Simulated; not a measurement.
## Debugging a many-body input for SiO2 (I-42d)

Aim: the G0W0 gap of SiO2 (I-42d). The first input has a fault.

Main program and level: unnamed code; G0W0 on LDA, plane waves, PAW; PAW set soft_1.

## 1. The starting structure

It takes space group I-42d (No. 122, tetragonal). The conventional cell has a = 4.748 Å, b = 4.748 Å, c = 7.488 Å, α = 90.00°, β = 90.00°, γ = 90.00°. Nearest to Si lie 4 O at 1.62 Å. Nearest to O lie 2 Si at 1.62 Å. Farther neighbours and most contacts between anions are not listed.

The cell and positions come from the Crystallography Open Database and are kept as given unless a step says otherwise.

## 2. First try

Contents of input.yaml:

```yaml
crystal:
  lattice:
    - [-2.37405, 2.37405, 3.744]
    - [2.37405, -2.37405, 3.744]
    - [2.37405, 2.37405, -3.744]
  atoms:
    - { symbol: Si, position: [0.0, 0.0, 0.0] }
    - { symbol: Si, position: [0.75, 0.25, 0.5] }
    - { symbol: O, position: [0.99838, 0.625, 0.87338] }
    - { symbol: O, position: [0.375, 0.24838, 0.37338] }
    - { symbol: O, position: [0.75162, 0.125, 0.12662] }
    - { symbol: O, position: [0.875, 0.00162, 0.62662] }
kpoints:
  mp_grid: { grid: [4, 4, 4] }
hamiltonian:
  xc: lda
  pseudopotentials: { kind: paw, paw: { folder: soft_1 }, xc_functional: pbe }
scf:
  occupations: { method: fixed }
  max_iter: 5
gw:
  n_empty_bands: 89
  ecut_chi: 60
  qp_bands: [v2, c2]
  qp_kpoints: band_edges
  screening: { model: contour_deformation }
```

Launch:

```console
dft run input.yaml --threads 3 --pin off --max-ram 92160MiB --backend cuda --events-out ev --progress --plain --runs-dir out --devices 1 --max-vram 13GiB
```

Numbers of over 12 decimals in the logs are rounded to 6 here.

The program printed:

```text
GPUs: using 1 of 1 available (devices: 1).
Engine: dft, x86_64-unknown-linux-gnu
Pseudopotentials: kind: paw
Pseudopotential: Si, paw, valence charge 4, recommended cutoff 420 eV (normal), soft_1/Si.paw
Pseudopotential: O, paw, valence charge 6, recommended cutoff 420 eV (normal), soft_1/O.paw
Functional definition: SPW92
  exchange = slater_x
  correlation = pw_c
device memory: the entry about to start is reckoned to put 0.7 GiB on a device that reports 26.6 GiB free (of which the cap on the GPU budget leaves the run 13.0 GiB)
GPU FFT provider: cuFFT
GPU libraries: cuBLAS 13.8.2, cuFFT 12.4.0, cuSOLVER 12.3.4
Crystal: 6 atoms, lattice volume = 84.406 Å³
Basis set: ecut = 420 eV, 1637 PW (Γ)
Bands: 22, of which v1, the nominal top of the filled ones, is band 16 counted from 1 (15 counted from 0)
Symmetry: 8 space group operations
Space group: I-42d (ITA 122), of the structure as read, at distance tolerance 4.4e-5 Å
k-points: 13 of 64 (time reversal used)
Non-local potential: Si, projectors of the file, l = 0: 2, l = 1: 2, l = 2: 1
Non-local potential: O, projectors of the file, l = 0: 2, l = 1: 2, l = 2: 1
PAW form: soft (Blöchl's): semilocal exchange-correlation on the pseudo side does not see the compensation charge
PAW frozen core: Si, regenerated for the run's functional, and the local potential with it (the file was generated under x = pbe(κ = 0.804, μ = 0.219515), c = pbe(β = 0.066725))
PAW frozen core: O, regenerated for the run's functional, and the local potential with it (the file was generated under x = pbe(κ = 0.804, μ = 0.219515), c = pbe(β = 0.066725))
PAW one-centre angular grid: Si, 110 points (default); XC on 64 Gauss nodes
PAW one-centre angular grid: O, 110 points (default); XC on 64 Gauss nodes
Initial density: superposition of atomic densities (chi_scale 0.1, normalization cell, long waves kept (reshape's long-wave potential 0.00 eV rms))
Initial wavefunctions: pseudopotential atomic-orbital guess
GPU buffer pool allocated for 46656 grid points (all kernels)
GPU transforms: local potential and band sums: pruned to the plane-wave sphere, on 36×36×36
Functional: x = slater, c = lda
SCF iter   1: F=—  HF=-3448.427922 eV  |F-HF|=—  |Δ(HF+E_count)|=         —  Δρ=1.17e-1  dr2=1.03e1  ethr=3.10e-3  ⟨swp⟩=4.9  Hψ=1438  notcnv=0  defer=46
preconditioner: auto → none  [insulator: Δε(μ)=7.286 eV  Ē_g=17.696 eV  n_scr=14 (ndim 8)  ℏωp=22.9 eV  f_vac=0.102  ε∞_Penn≈2.7]
SCF iter   2: F=—  HF=-3445.778812 eV  |F-HF|=—  |Δ(HF+E_count)|=    2.65e0  Δρ=6.33e-2  dr2=1.49e0  ethr=3.10e-3  ⟨swp⟩=3.8  Hψ=829  notcnv=0  defer=39
SCF iter   3: F=—  HF=-3445.361943 eV  |F-HF|=—  |Δ(HF+E_count)|=   4.17e-1  Δρ=1.86e-2  dr2=1.33e-1  ethr=3.10e-3  ⟨swp⟩=11.4  Hψ=2775  notcnv=0
SCF iter   4: F=—  HF=-3445.348339 eV  |F-HF|=—  |Δ(HF+E_count)|=   1.36e-2  Δρ=1.55e-3  dr2=7.49e-4  ethr=4.15e-4  ⟨swp⟩=6.3  Hψ=1913  notcnv=0
SCF iter   5: F=—  HF=-3445.348625 eV  |F-HF|=—  |Δ(HF+E_count)|=   2.86e-4  Δρ=2.44e-4  dr2=1.27e-5  ethr=2.34e-6  ⟨swp⟩=4.0  Hψ=1527  notcnv=0
Error: did not converge after 5 iterations: dr2 = 1.27e-5 (threshold 1.00e-7), under the density mixer `msr1`, which `scf.mixing.algorithm: auto` chose by the deck's other keys (type `scf.mixing.algorithm: msr1` to keep it); at k-index 0, counted from 0 in this SCF's own list of k-points, the highest band that the last eigensolve's fill by count filled, 0.804771 eV, and the lowest that it left empty, 6.625220 eV, lay [...]
```

Wall time 8 s (1 × NVIDIA H100 80GB HBM3 (shared by 6 runs) with 3 threads of AMD EPYC 7R13 (Zen 3), shared host); peak memory 0.79 GiB.

Q: What is the fault?

Residual by cycle:

cycle, log10 residual and a bar from the least value:
```
        1        1.0 ##############################
        2        0.2 ##########################
        3       -0.9 ####################
        4       -3.1 #########
        5       -4.9
```

No converged result was reached; the numbers in the log don't describe the system.

After 5 cycles the residual stands at 1.3e-5. The cap of 5 cycles in the input ended the loop.

The program's message: “Error: did not converge after 5 iterations: dr2 = 1.27e-5 (threshold 1.00e-7), under the density mixer `msr1`, which `scf.mixing.algorithm: auto` chose by the deck's other keys (type `scf.mixing.algor …”

The fault: too few SCF iterations. The ground state must converge before anything is built on it.

## 3. A better input

G0W0 replaces the xc potential by the self-energy, built once from these orbitals. Only a window of levels is corrected, while the sums run over the empty bands that the input names. This step takes PAW set soft_1 files.

Changes to input.yaml since step 2:

```diff
@@ -13,3 +13,3 @@
 kpoints:
-  mp_grid: { grid: [4, 4, 4] }
+  mp_grid: { grid: [6, 6, 6] }
 hamiltonian:
@@ -19,6 +19,5 @@
   occupations: { method: fixed }
-  max_iter: 5
 gw:
-  n_empty_bands: 89
-  ecut_chi: 60
+  n_empty_bands: 352
+  ecut_chi: 150.0
   qp_bands: [v2, c2]
```

The program printed:

```text
GPUs: using 1 of 1 available (devices: 1).
[...]
GPU FFT provider: cuFFT
GPU libraries: cuBLAS 13.8.2, cuFFT 12.4.0, cuSOLVER 12.3.4
Crystal: 6 atoms, lattice volume = 84.406 Å³
Basis set: ecut = 420 eV, 1637 PW (Γ)
Bands: 22, of which v1, the nominal top of the filled ones, is band 16 counted from 1 (15 counted from 0)
[... 1 set-up line as in the run before ...]
[...]
k-points: 30 of 216 (time reversal used)
[...]
GPU buffer pool allocated for 46656 grid points (all kernels)
[...]
SCF iter   1: F=—  HF=-3448.428092 eV  |F-HF|=—  |Δ(HF+E_count)|=         —  Δρ=1.17e-1  dr2=1.03e1  ethr=3.10e-3  ⟨swp⟩=5.0  Hψ=3327  notcnv=0  defer=99
[...]
SCF iter   7: F=-3445.348801 eV  HF=-3445.348801 eV  |F-HF|=3.97e-10  |Δ(HF+E_count)|=   8.09e-8  Δρ=1.78e-6  dr2=1.21e-9  ethr=3.13e-10  ⟨swp⟩=12.0  Hψ=3426  notcnv=0
SCF 1 converged in 7 iterations: F = -3445.348801 eV  dr2 = 1.21e-9
[...]
0    15      0.8041   -26.3173     4.0699   -20.5052  0.8014    -0.9647    -0.9380  root
     0    16      0.8041   -26.3173     4.0699   -20.5052  0.8014    -0.9647    -0.9380  root
     0    17      6.6258    -7.1692    -3.3202   -11.9672  0.8678     8.1149     8.1036  root
     0    18      9.2615    -5.6007    -3.8607   -11.2359  0.8627    11.0554    11.0360  root
     1    15      0.7542   -26.3298     4.0711   -20.5180  0.8013    -1.0132    -0.9865  root
     1    16      0.7589   -26.3117     4.0794   -20.4861  0.8012    -1.0142    -0.9872  root
     1    17      7.2631    -7.6636    -3.3440   -12.5578  0.8634     8.8264     8.8134  root
     1    18      9.6885    -5.8470    -3.9394   -11.6163  0.8596    11.5399    11.5184  root
[...]
29    15      0.7012   -26.4322     4.0748   -20.6274  0.8010    -1.0552    -1.0288  root
    29    16      0.7012   -26.4322     4.0748   -20.6274  0.8010    -1.0552    -1.0288  root
    29    17      9.5984    -7.4282    -3.5612   -12.7363  0.8545    11.3651    11.3452  root
    29    18      9.5984    -7.4282    -3.5612   -12.7363  0.8545    11.3651    11.3452  root
[key lines of the parts left out:]
SCF converged after 7 iterations
Free energy (F): -3445.348801 eV
Fermi energy:    0.804123 eV
```

Run time: 70 s. Hardware: 1 × NVIDIA H100 80GB HBM3 (shared by 6 runs) with 3 threads; peak memory 2.1 GiB; 2 min of CPU time.

This step gave:

| Quantity | Value |
| --- | --- |
| bands summed | 368 |
| RPA ε∞ on this mesh (eigenvalues) | 2.243, 2.243, 2.302 |
| plane waves in the screening matrix | 355 |
| q-points in the mesh | 216 |
| G0W0 gap on the mesh | 9.042 eV |
| k of the valence top | 0, 0, 0 |
| k of the conduction bottom | 0, 0, 0 |
| starting gap on the mesh | 5.822 eV |
| Z at the valence top | 0.8014 |
| Z at the conduction bottom | 0.8678 |
| least direct G0W0 gap on the computed points | 9.042 eV |

The gap on the mesh goes from 5.82 eV to 9.04 eV, a correction of +3.22 eV. Between the two edge states, bare exchange in place of the xc potential would open the gap by 10.61 eV, and correlation takes back 7.39 eV.

## 4. Results

```yaml
first_try: not converged after 8 s
better_run: G0W0 gap on the mesh 9.04 eV (6×6×6 mesh, 352 empty bands, screening to 150 eV, PAW set soft_1 files)
```

In words: The second run differs in: mesh, empty bands, screening cutoff (eV) and iteration cap. Bands and cutoff are finite, so the gap is not at the basis limit. The miss can reach some tenths of an eV and take either sign; the mesh is an error of its own.

[Paths, hosts, dates, memory and timing lines, banners, echoed tables and standing remarks are left out of the program output.]

[Logs are printed without paths, hosts, clocks, repeated set-up lines and the standing remarks that a program may print on its own settings, such as how far it seeks lower states.]

[Runs of the session that timed out or met a known fault of the program may be left out.]

[Cells called generated may have been cut or substituted from an entry of the Crystallography Open Database or the Materials Project.]

[Hosts, paths, dates, database ids (printed as entryN), source tags and the programs' standing remarks are cut or masked in the printed files.]
